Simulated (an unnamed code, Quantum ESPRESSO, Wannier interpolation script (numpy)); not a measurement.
# VIr: spin Hall conductivity from Wannier functions

Aim: the intrinsic spin Hall conductivity of VIr and its change with filling.

Program: the unnamed code. Level of theory: PBE, plane waves, spinors with spin–orbit coupling; Wannier interpolation. Results are calculated unless marked as measured.

## 1. Starting point

It takes space group P4/mmm (No. 123, tetragonal). Conventional cell: a = 2.770 Å, b = 2.770 Å, c = 3.651 Å, α = 90.00°, β = 90.00°, γ = 90.00°. Nearest to V lie 8 Ir at 2.68 Å and 4 V at 2.77 Å. Nearest to Ir lie 8 V at 2.68 Å and 4 Ir at 2.77 Å. Farther neighbours are not listed.

The cell is taken from the Crystallography Open Database. 

## 2. Self-consistent run

Without spin–orbit coupling the spin Hall conductivity of a non-magnetic crystal vanishes, so the run uses two-component states. It also sets the energy scale for the windows of the Wannier step. A path through the zone is solved too, as a test for the model.

input.yaml

```yaml
crystal:
  lattice:
    - [2.7697372619, 0.0, 0.0]
    - [0.0, 2.7697372619, 0.0]
    - [0.0, 0.0, 3.651]
  atoms:
    - { symbol: V, position: [0.5, 0.5, 0.5] }
    - { symbol: Ir, position: [0.0, 0.0, 0.0] }
kpoints:
  mp_grid: { grid: [8, 8, 6] }
  band_path:
    path:
      - [0.0, 0.0, 0.0]
      - [0.0, 0.5, 0.0]
      - [0.5, 0.5, 0.0]
      - [0.0, 0.0, 0.0]
      - [0.0, 0.0, 0.5]
      - [0.0, 0.5, 0.5]
    npoints: 15
scf:
  occupations: { method: fermi_dirac, width: 0.05 }
  n_extra_bands: 24
  max_iter: 120
hamiltonian:
  xc: pbe
magnetization:
  noncollinear: true
  spin_orbit: true
output:
  write_bands: true
  eigenvalues: true
checkpoint:
  write: ck
```

The run is started by

```sh
$ dft run input.yaml --threads 2 --pin off --max-ram 6144MiB --backend cpu --events-out ev --progress --plain --runs-dir out
```

Numbers of over 12 decimals in the logs are rounded to 6 here.

What it wrote:

```text
scf.n_extra_bands = 24 over 30 filled bands (N_el = 30.0): the run solves 54 bands
Engine: dft, aarch64-unknown-linux-gnu
Pseudopotentials: kind: paw_fr
Pseudopotential: V, paw_fr, valence charge 13, recommended cutoff 420 eV (normal), V.paw#standard-fr
Pseudopotential: Ir, paw_fr, valence charge 17, recommended cutoff 420 eV (normal), Ir.paw#standard-fr
Functional definition: PBE
  parameter kappa = 0.804
  parameter beta = 0.066725
  exchange = pbe_x(kappa = kappa, mu = beta*pi^2/3)
  correlation = pbe_c(beta = beta)
non-collinear run that drives no moment, with spin-orbit: no starting moment large enough to seed its density (crystal.atoms[].spin), no starting occupations that ask for one, no magnetisation constraint and no magnetic field, so the semilocal B_xc is pinned to zero
Crystal: 2 atoms, lattice volume = 28.008 Å³
Basis set: ecut = 420 eV, 545 PW (Γ)
Bands: 54, of which v1, the nominal top of the filled ones, is band 30 counted from 1 (29 counted from 0)
Symmetry: 16 space group operations + 16 with time reversal
Magnetic group: BNS 123.340 (UNI 1000), of the structure as read, at distance tolerance 3.0e-5 Å
k-points: 60 of 384
Projection manifold: j_resolved (fully-relativistic pseudo-atomic orbitals)
Non-local potential: V, projectors of the file, l = 0: 3, l = 1: 4, l = 2: 6, l = 3: 2
Non-local potential: Ir, projectors of the file, l = 0: 3, l = 1: 4, l = 2: 4, l = 3: 2
PAW form: soft (Blöchl's): semilocal exchange-correlation on the pseudo side does not see the compensation charge
PAW one-centre angular grid: V, 590 points (default); XC on 64 Gauss nodes
PAW one-centre angular grid: Ir, 590 points (default); XC on 64 Gauss nodes
Initial density: superposition of atomic densities (chi_scale 0.1, normalization cell, long waves kept (reshape's long-wave potential 0.00 eV rms))
Initial wavefunctions: pseudopotential atomic-orbital guess
Functional: x = pbe(κ = 0.804, μ = 0.219515), c = pbe(β = 0.066725)
SCF iter   1: F=—  HF=-14882.655712 eV  |F-HF|=—  |Δ(HF+E_count)|=         —  Δρ=2.13e-1  dr2=2.34e1  dr2_m=0.00e0 (ungated)  ethr=3.10e-3  |M|=0.00e0 ∫|m|=0.00e0 μB  |m|>n=0.0e0 m-floor=0.0e0 τ_xc=0.0e0  β_m=0.30  ⟨swp⟩=5.5  Hψ=6869  notcnv=0  defer=446
preconditioner: auto → none  [metal: Δε(μ)=0.010 eV  Ē_g=12.955 eV  σ=0.050 eV  W_gap=0.05  n_scr=6 (ndim 8)  ℏωp=26.3 eV  f_vac=0.000  D(μ)=2.81/eV (n_scr^D=36)  sad-step TF]
SCF iter   2: F=—  HF=-14881.108305 eV  |F-HF|=—  |Δ(HF+E_count)|=    1.55e0  Δρ=9.25e-2  dr2=2.27e0  dr2_m=0.00e0 (ungated)  ethr=3.10e-3  |M|=0.00e0 ∫|m|=0.00e0 μB  |m|>n=0.0e0 m-floor=0.0e0 τ_xc=0.0e0  β_m=0.27  ⟨swp⟩=2.9  Hψ=2920  notcnv=0  defer=880
SCF iter   3: F=—  HF=-14880.735373 eV  |F-HF|=—  |Δ(HF+E_count)|=   3.73e-1  Δρ=3.73e-2  dr2=3.10e-1  dr2_m=0.00e0 (ungated)  ethr=3.10e-3  |M|=0.00e0 ∫|m|=0.00e0 μB  |m|>n=0.0e0 m-floor=0.0e0 τ_xc=0.0e0  β_m=0.37  ⟨swp⟩=2.3  Hψ=2206  notcnv=0  defer=906
SCF iter   4: F=—  HF=-14880.687999 eV  |F-HF|=—  |Δ(HF+E_count)|=   4.74e-2  Δρ=9.98e-3  dr2=7.19e-3  dr2_m=0.00e0 (ungated)  ethr=1.03e-3  |M|=0.00e0 ∫|m|=0.00e0 μB  |m|>n=0.0e0 m-floor=0.0e0 τ_xc=0.0e0  β_m=0.62  ⟨swp⟩=2.1  Hψ=2036  notcnv=0  defer=906
SCF iter   5: F=—  HF=-14880.692589 eV  |F-HF|=—  |Δ(HF+E_count)|=   4.59e-3  Δρ=7.52e-3  dr2=2.20e-2  dr2_m=0.00e0 (ungated)  ethr=2.40e-5  |M|=0.00e0 ∫|m|=0.00e0 μB  |m|>n=0.0e0 m-floor=0.0e0 τ_xc=0.0e0  β_m=0.62  ⟨swp⟩=2.0  Hψ=2519  notcnv=0  defer=904
SCF iter   6: F=—  HF=-14880.690417 eV  |F-HF|=—  |Δ(HF+E_count)|=   2.17e-3  Δρ=1.61e-3  dr2=9.57e-4  dr2_m=0.00e0 (ungated)  ethr=2.40e-5  |M|=0.00e0 ∫|m|=0.00e0 μB  |m|>n=0.0e0 m-floor=0.0e0 τ_xc=0.0e0  β_m=0.81  ⟨swp⟩=2.1  Hψ=1632  notcnv=0  defer=900
SCF iter   7: F=—  HF=-14880.690328 eV  |F-HF|=—  |Δ(HF+E_count)|=   8.87e-5  Δρ=3.02e-4  dr2=3.96e-5  dr2_m=0.00e0 (ungated)  ethr=3.19e-6  |M|=0.00e0 ∫|m|=0.00e0 μB  |m|>n=0.0e0 m-floor=0.0e0 τ_xc=0.0e0  β_m=0.80  ⟨swp⟩=1.6  Hψ=1300  notcnv=0  defer=900
SCF iter   8: F=—  HF=-14880.690324 eV  |F-HF|=—  |Δ(HF+E_count)|=   4.36e-6  Δρ=7.70e-5  dr2=2.53e-6  dr2_m=0.00e0 (ungated)  ethr=1.32e-7  |M|=0.00e0 ∫|m|=0.00e0 μB  |m|>n=0.0e0 m-floor=0.0e0 τ_xc=0.0e0  β_m=0.85  ⟨swp⟩=1.0  Hψ=1389  notcnv=0  defer=898
SCF iter   9: F=-14880.690323 eV  HF=-14880.690323 eV  |F-HF|=1.81e-8  |Δ(HF+E_count)|=   2.15e-7  Δρ=9.71e-6  dr2=2.03e-8  dr2_m=0.00e0 (ungated)  ethr=3.33e-10  |M|=0.00e0 ∫|m|=0.00e0 μB  |m|>n=0.0e0 m-floor=0.0e0 τ_xc=0.0e0  ⟨swp⟩=7.3  Hψ=6998  notcnv=0
SCF 1 converged in 9 iterations: F = -14880.690323 eV  dr2 = 2.03e-8
  greatest PAW one-centre occupation: 1.000 electrons in one spin orbital (limit 2), on the Ir atom at site 1 (counted from 0), in its partial waves of l = 0
NSCF: frozen V_eff on 76 k-points
SCF converged after 9 iterations
Magnetization: |M| = 0.0000 μB,  M = (+0.0000, +0.0000, +0.0000) μB
Absolute magnetization: 0.0000 μB (∫|m|)
  site 0: m = (+0.0000, +0.0000, +0.0000) μB, |m| = 0.0000 μB  (R = 1.10 Å)
  site 1: m = (+0.0000, +0.0000, +0.0000) μB, |m| = 0.0000 μB  (R = 1.10 Å)
Free energy (F): -14880.690323 eV
Harris-Foulkes:  -14880.690323 eV  (|F-HF|=1.81e-8)
Internal energy: -14880.670167 eV  (E = F + TS)
E sigma→0 (E₀):  -14880.680245 eV
Entropy (-TS):   -0.020156 eV (-10.078 meV/atom)
Fermi energy:    20.902153 eV
--- Per-component energies (eV) ---
  E_band       = -258.077282
  E_kinetic    = 956.581929
  E_local      = -2014.450112  (includes V_loc(G=0)·N_el)
  E_nonlocal   = 17.515050
  E_hartree    = 836.469096
  E_xc         = -398.420617
  E_vxc        = -465.587436  (∫ρ·V_xc dr)
  E_paw        = -10360.557113  (= ΣΔE_a)
  E_vpaw       = -425.075970  (= ΣTr[D̂ρ^β])
  E_aug_tail   = 0.000311  (compensation charges beyond the density's cutoff)
  E_ewald      = -3917.808710
  E_smearing   = -0.020156  (= −TS)
  E_closure    = 0.000000  (closes the sum)
  Σ components = -14880.690323   (vs F -14880.690323, Δ=0.00e0)
--- Band table (eV; the first three rows and the last of 60) ---
  k-point 0: bands = [... 26 lower, 20.3010, 20.3010, 20.7971, 20.7971, 22.1045, 22.1045, 23.2771, 23.2771, ... 20 higher]
  k-point 1: bands = [... 26 lower, 20.0966, 20.0966, 20.8335, 20.8335, 21.8132, 21.8132, 22.9857, 22.9857, ... 20 higher]
  k-point 2: bands = [... 26 lower, 19.6368, 19.6368, 20.5158, 20.5158, 21.0137, 21.0137, 21.8134, 21.8134, ... 20 higher]
  k-point 59: bands = [... 26 lower, 19.5122, 19.5122, 20.1615, 20.1615, 22.1588, 22.1588, 22.6704, 22.6704, ... 20 higher]
```

Run time: 16 s. Hardware: 2 threads of Arm Neoverse V1, shared host; peak memory 0.5 GiB; 32 s of CPU time.

Read from the output:

| Quantity | Value |
| --- | --- |
| Fermi energy | 20.90 eV |

The run, held to time reversal, converged; its Fermi energy lies at 20.90 eV on this program's zero.

## 3. Wannier functions

The dense sums are done on a tight-binding model made from this coarse mesh. The frozen window covers the Fermi energy, where the model has to be best; the outer window reaches high to give the trial orbitals states to project on.

Trial orbitals: V 4s, V 4p, V 3d, Ir 6s, Ir 6p and Ir 5d (36 spinor functions). The windows are counted from the Fermi energy of the run before: outer to 42.8 eV above it, frozen to 3.0 eV.

input.yaml, the sections that differ from step 2:

```yaml
kpoints:
  mp_grid: { grid: [8, 8, 6] }
checkpoint:
  read: ck
output:
  wannier:
    kmesh: [5, 5, 4]
    projections:
      - { species: V, l: s, shell: 4 }
      - { species: V, l: p, shell: 4 }
      - { species: V, l: d, shell: 3 }
      - { species: Ir, l: s, shell: 6 }
      - { species: Ir, l: p, shell: 6 }
      - { species: Ir, l: d, shell: 5 }
    seedname: w
    disentanglement:
      window: [11.78, 63.72]
      frozen_window: [11.78, 23.9]
      conv_tol: 1.0e-07
      mix: 0.5
    minimise: true
    conv_tol: 1.0e-05
    max_iter: 1500
    write_tb: true
# crystal, scf, hamiltonian, magnetization: as in step 2
```

What it wrote:

```text
V: the file doesn't list 4p, so it is added from the neutral free atom; the dataset's partial waves leave at most 5.0e-3 of an orbital's norm unspanned inside its sphere
Ir: the file doesn't list 6p, so it is added from the neutral free atom; the dataset's partial waves leave at most 2.8e-2 of an orbital's norm unspanned inside its sphere
[...]
Crystal: 2 atoms, lattice volume = 28.008 Å³
Basis set: ecut = 420 eV, 545 PW (Γ)
Bands: 54, of which v1, the nominal top of the filled ones, is band 30 counted from 1 (29 counted from 0)
Symmetry: 16 space group operations + 16 with time reversal
[...]
k-points: 60 of 384
Projection manifold: j_resolved (fully-relativistic pseudo-atomic orbitals)
[...]
Stability of the state it starts from, as read at its close in the noncollinear treatment: not read negative (Ritz values of 1 − χ₀K, real part plus size of imaginary part, from 0.97 to 1.1, by its mixing steps under the symmetry group of the SCF that read it)
[...]
iter 1 solved again at ethr=6.61e-7 eV; its pass at ethr=3.10e-3 eV (dr2=1.98e-4 eV) is discarded
SCF iter   1: F=—  HF=-14880.690323 eV  |F-HF|=—  |Δ(HF+E_count)|=         —  Δρ=9.91e-6  dr2=2.17e-8  dr2_m=0.00e0 (ungated)  ethr=6.61e-7  |M|=0.00e0 ∫|m|=0.00e0 μB  |m|>n=0.0e0 m-floor=0.0e0 τ_xc=0.0e0  β_m=0.30  ⟨swp⟩=3.7  Hψ=10712  notcnv=0  defer=2
eigensolver tolerance schedule: the retry pair's looser diagonalisation over-reported the residual by 9124.50 of it (diagonalisation noise at an unbounded share of the residual, at the tolerance the schedule requests for it); recorded, not acted on — ethr = c·dr2/N_el stays at c = 1.0e-1
[...]
SCF iter   2: F=—  HF=-14880.690323 eV  |F-HF|=—  |Δ(HF+E_count)|=   2.49e-7  Δρ=1.22e-5  dr2=6.77e-8  dr2_m=0.00e0 (ungated)  ethr=7.25e-11  |M|=0.00e0 ∫|m|=0.00e0 μB  |m|>n=0.0e0 m-floor=0.0e0 τ_xc=0.0e0  β_m=0.30  ⟨swp⟩=5.5  Hψ=5777  notcnv=0
SCF iter   3: F=-14880.690323 eV  HF=-14880.690323 eV  |F-HF|=7.97e-9  |Δ(HF+E_count)|=   5.52e-9  Δρ=5.34e-6  dr2=8.72e-9  dr2_m=0.00e0 (ungated)  ethr=7.25e-11  |M|=0.00e0 ∫|m|=0.00e0 μB  |m|>n=0.0e0 m-floor=0.0e0 τ_xc=0.0e0  ⟨swp⟩=1.0  Hψ=3508  notcnv=0
SCF 1 converged in 3 iterations: F = -14880.690323 eV  dr2 = 8.72e-9
[...]
NSCF: frozen V_eff on 21 k-points
the Wannier pass solved 21 of the 100 points of its mesh, and has the states at the others by symmetry: states obtained by the crystal's operations at points that were solved too leave a residual of 5.13e-13 eV (read by the count's bands and the next), within 6.67e-6 eV
[...]
SCF converged after 3 iterations
Magnetization: |M| = 0.0000 μB,  M = (+0.0000, +0.0000, +0.0000) μB
Absolute magnetization: 0.0000 μB (∫|m|)
  site 0: m = (+0.0000, +0.0000, +0.0000) μB, |m| = 0.0000 μB  (R = 1.10 Å)
  site 1: m = (+0.0000, +0.0000, +0.0000) μB, |m| = 0.0000 μB  (R = 1.10 Å)
Free energy (F): -14880.690323 eV
[...]
Internal energy: -14880.670167 eV  (E = F + TS)
E sigma→0 (E₀):  -14880.680245 eV
Entropy (-TS):   -0.020157 eV (-10.078 meV/atom)
Fermi energy:    20.902144 eV
[...]
--- Band table (eV; the first three rows and the last of 60) ---
  k-point 0: bands = [... 26 lower, 20.3010, 20.3010, 20.7971, 20.7971, 22.1045, 22.1045, 23.2770, 23.2770, ... 20 higher]
  k-point 1: bands = [... 26 lower, 20.0966, 20.0966, 20.8335, 20.8335, 21.8133, 21.8133, 22.9857, 22.9857, ... 20 higher]
  k-point 2: bands = [... 26 lower, 19.6367, 19.6367, 20.5158, 20.5158, 21.0137, 21.0137, 21.8134, 21.8134, ... 20 higher]
  k-point 59: bands = [... 26 lower, 19.5122, 19.5122, 20.1615, 20.1615, 22.1588, 22.1588, 22.6704, 22.6704, ... 20 higher]
Wannier search: line search 1 of at most 1500: gauge-dependent spread (as the search counts it) 17.5529768 Å², largest recent change 7.7e0 Å² and fall left 7.4e-2 Å² against conv_tol 1.0e-5 Å², 0 stops escaped
WARN: <dir> 6128 periodic images of 6016 elements of H(R) lie 4.88e-4 to 1.95e-3 Å beyond their element's nearest image, near the 9.77e-4 Å window within which an element is shared among its images; whether they share it moves the interpolated H(k) by 7.9e-2 eV (Frobenius norm, root mean square over the Brillouin zone); at the model's own mesh points H(k) does not change
```

Wall time 58 s (2 threads); peak memory 0.82 GiB; 1.8 min of CPU time.

Numbers from this step:

```yaml
gauge_invariant_spread: 27.75 Å²
total_spread: 35.03 Å²
line_searches_of_the_spread: 59
subspace_iterations: 262
mean_miss_of_frozen_states_between_mesh_points: 0.003999 eV
```

## 4. Sums over the zone

Now the model is summed over the zone. Several meshes show the convergence; the finer ones use the symmetry of the state to skip equivalent points.

A script picks the subspace from the projections, lowers the spread by a short descent, and takes spin and orbital operators from the orthonormalised projections. Pairs of states closer than 0.02 eV are damped in the spin and orbital sums (the key broadening serves the optics alone). Meshes are rounded to multiples of the Wannier mesh, and the results are averaged over the point group, which imposes its zeros and equalities. The tops of the windows are set anew from the energies on the Wannier mesh. The key l_leaves_out drops the listed p shells from the orbital operator. 

berry.in

```
seed = w
model = projections
fermi_energy = 20.90215
temperature = 100
threads = 2
electrons = 14
meshes = 20 20 16  40 40 32  65 65 52
reduce_mesh = true
outer_window = 11.78 62.69
frozen_window = 11.78 23.90
subspace_iterations = 15
spread_steps = 150
start = atomic
l_leaves_out = 2 5  # p shells of the metals
broadening = 0.05
bands_file = bands.tsv
path = 0 0 0  0 0.5 0  0.5 0.5 0  0 0 0  0 0 0.5  0 0.5 0.5
check_window = 1.5
```

The run is started by

```sh
$ python berry.py berry.in
```

What it wrote:

```text
Wannier interpolation of Berry-phase quantities

 bands 88, functions 36, k-points 100 (5 5 4), neighbours 6
 states in the outer window: 64 to 70; frozen: 20 to 24
 subspace: Omega_I = 28.2765 A^2 after 15 iterations; least singular value of the projections 4.22e-02; spread descent 150 steps; share on the trial orbitals 0.9895
 total spread 36.1307 A^2
   n      centre (A)                     spread (A^2)
   1    2.0474    1.3407    1.8227     1.1370
   2    1.4001    2.0524    1.8283     1.1424
   3    1.3848    1.3846    2.5148     1.1145
   4    1.3842    1.3854    1.1361     1.1149
   5    0.7080    1.4006    1.8225     1.1430
   6    0.7187    1.4038    1.8276     1.1382
[...]
sums are averaged over 32 operations of the point group (16 with time reversal)
 Fermi level of the model for 14 electrons at 100 K: 20.9160 eV (+14 meV from the typed one)

 bands on the path within 1.5 eV of the Fermi level: miss against the run's own, r.m.s. 15.9 meV, largest 132 meV (1086 levels)
 model ready after 31 s

 anomalous Hall conductivity at the Fermi level (S/cm)
   mesh            T = 0: yz          zx          xy    |  T: yz          zx          xy       seconds   points summed
   20   20   16          0.0         0.0         0.0  |         0.0         0.0         0.0      10.2      6400
   40   40   32          0.0         0.0         0.0  |         0.0         0.0         0.0      12.1      7500
   65   65   52          0.0         0.0         0.0  |         0.0         0.0         0.0      30.1     19600
 mesh 20 20 16: spin Hall z:xy x:yz y:zx      55.3     249.8     167.8; orbital    4129.5    3443.1    2461.6; Nernst   0.000   0.000   0.000
 mesh 40 40 32: spin Hall z:xy x:yz y:zx      59.7     265.1     177.6; orbital    4139.9    3437.5    2463.4; Nernst   0.000   0.000   0.000
 mesh 65 65 52: spin Hall z:xy x:yz y:zx      51.0     249.4     169.8; orbital    4138.7    3424.9    2467.2; Nernst   0.000   0.000   0.000
 largest part removed by the averaging on the shifted mesh 20 20 16 (noise of model and mesh): ahc 14, shc 37, ohc 57

 at the Fermi level, T = 100 K: states below 14.004, density of states 2.191 /eV a cell
[...]
plasma energies xx yy zz (eV):    6.624    6.624    6.533
[...]
spin Hall conductivity ((hbar/e) S/cm); rows current, columns field
   x         0.0        0.0        0.0
             0.0        0.0      249.4
             0.0     -169.8        0.0
   y         0.0        0.0     -249.4
             0.0        0.0        0.0
           169.8        0.0        0.0
   z         0.0       51.0        0.0
           -51.0        0.0        0.0
             0.0        0.0        0.0
 orbital (atom-centred) Hall conductivity ((hbar/e) S/cm); rows current, columns field
   x         0.0        0.0        0.0
             0.0        0.0     3424.9
             0.0    -2467.2        0.0
   y         0.0        0.0    -3424.9
             0.0        0.0        0.0
          2467.2        0.0        0.0
   z         0.0     4138.7        0.0
         -4138.7        0.0        0.0
             0.0        0.0        0.0
[...]
done after 84 s
```

It took 84 s on 2 threads; peak memory 0.46 GiB.

The model follows the run's bands within 1.5 eV of the Fermi energy to 16 meV r.m.s. and 132 meV at worst, inside the 50 and 400 meV that were set as limits.

Wannier model against the run's bands. The electronic bands at the labelled points (eV, zero at the Fermi level of the self-consistent run; # counts the bands kept):

```csv
point,#11,#12,#13,#14,#15,#16,#17,#18
Γ,-0.60,-0.60,-0.10,-0.10,1.20,1.20,2.38,2.38
0.53 of the way,-1.06,-1.06,-0.37,-0.37,-0.29,-0.28,1.23,1.23
X,-1.21,-1.21,-1.10,-1.10,-0.65,-0.65,0.57,0.57
0.47 of the way,-0.86,-0.85,1.05,1.05,1.21,1.22,1.74,1.74
M,1.75,1.82,1.84,1.88,2.51,2.52,2.78,2.78
0.47 of the way,-1.90,-1.90,0.64,0.64,0.72,0.72,0.80,0.82
Γ,-0.60,-0.60,-0.10,-0.10,1.20,1.20,2.38,2.38
0.53 of the way,-1.09,-1.09,0.03,0.03,0.28,0.28,1.29,1.29
Z,-1.15,-1.15,-1.08,-1.08,0.27,0.27,0.52,0.52
0.47 of the way,-1.62,-1.62,-1.43,-1.43,-0.48,-0.48,1.58,1.59
R,-0.38,-0.26,-0.23,-0.23,0.51,0.58,1.47,1.64
```

The same for DFT:

```csv
point,#11,#12,#13,#14,#15,#16,#17,#18
Γ,-0.60,-0.60,-0.10,-0.10,1.20,1.20,2.38,2.38
X,-1.22,-1.22,-1.11,-1.11,-0.65,-0.65,0.57,0.57
M,1.63,1.63,1.87,1.87,2.51,2.51,2.68,2.68
Γ,-0.60,-0.60,-0.10,-0.10,1.20,1.20,2.38,2.38
Z,-1.15,-1.15,-1.08,-1.08,0.27,0.27,0.52,0.52
R,-0.29,-0.29,-0.23,-0.23,0.61,0.61,1.60,1.60
```

On the meshes from coarse to fine the spin Hall component z:xy at 100 K reads 55, 60 and 51 (hbar/e) S/cm. The last step changes it by about 17 %, so the sum is not converged.

T = 100 K, mesh [65, 65, 52]. Spin Hall conductivity against shift of the Fermi energy, zero at the neutral filling; values in (hbar/e) S/cm:

```csv
shift of the Fermi energy (eV),z:xy,x:yz,y:zx
-1.50,52.2,539,593
-1.35,-50.4,523,558
-1.20,-84.4,537,594
-1.05,282,485,591
-0.95,215,427,528
-0.80,-128,456,620
-0.65,-181,379,713
-0.50,-63.4,285,602
-0.35,2.4,352,471
-0.20,89.7,364,343
-0.05,79.6,294,223
0.00,51,249,170
0.05,5.2,250,98.4
0.20,58.7,194,120
0.35,176,209,129
0.50,349,213,137
0.65,420,278,163
0.80,560,156,21.5
0.95,368,273,144
1.05,365,390,253
1.20,413,410,259
1.35,709,441,345
1.50,680,416,398
```

The orbital current is built from atom-centred L of d and f shells and p of p-block atoms; its size, and at times its sign, hang on that choice and on the model.

T = 100 K, mesh [65, 65, 52]. Orbital Hall conductivity against shift of the Fermi energy, zero at the neutral filling; values in (hbar/e) S/cm:

```csv
shift of the Fermi energy (eV),z:xy,x:yz,y:zx
-1.50,1655,2936,2354
-1.35,1748,3094,2310
-1.20,1823,2955,2173
-1.05,1907,2860,1876
-0.95,2308,2859,2114
-0.80,2767,2910,1915
-0.65,3055,3003,1647
-0.50,3281,3404,1924
-0.35,3505,3677,2455
-0.20,4107,3568,2262
-0.05,4226,3461,2338
0.00,4139,3425,2467
0.05,4168,3372,2474
0.20,4348,3243,2610
0.35,4469,3144,2731
0.50,4636,3016,2651
0.65,4829,2942,2424
0.80,5023,3030,2451
0.95,4942,3371,2862
1.05,4961,3546,2953
1.20,4225,3797,3292
1.35,3852,3821,3365
1.50,4062,3783,3198
```

Lorentzian half width 0.05 eV; sound only where both levels lie in the frozen window. Table of interband conductivity by photon energy:

```csv
photon energy (eV),Re xx = Re yy (S/cm),Re zz (S/cm)
0.0000,708,1033
0.2500,2181,3120
0.5000,1706,2251
0.7500,1987,1887
1.0000,4300,3079
1.2500,6464,4935
1.5000,6922,5667
1.7500,8125,7525
2.0000,9308,8907
2.2500,11268,11826
2.5000,10552,10023
2.7500,12222,9988
3.0000,11436,10479
3.2500,9904,12083
3.5000,9416,12662
3.7500,7582,10180
4.0000,7506,8571
4.2500,7673,7647
4.5000,6947,7873
4.7500,6650,7147
5.0000,6773,6469
5.2500,6135,5930
5.5000,6409,5874
5.7500,5691,5758
6.0000,4881,5176
```

(Part 1 of 2 ends here.)

[Logs and program files are shortened in this print: banners, set-up blocks, solver, clock and traceback lines can be left out without a mark of their own.]

[Logs are printed without paths, hosts, clocks, repeated set-up lines and the standing remarks that a program may print on its own settings, such as how far it seeks lower states.]

[Hosts, paths, dates, database ids (printed as entryN), source tags and the programs' standing remarks are cut or masked in the printed files.]

[Where a cell is said to come from a database of computed structures, the database is the Materials Project.]

[Lattice constants of own cells that a recipe calls measured were typed without a cited source.]

[This study's Quantum ESPRESSO runs used version 7.5.]
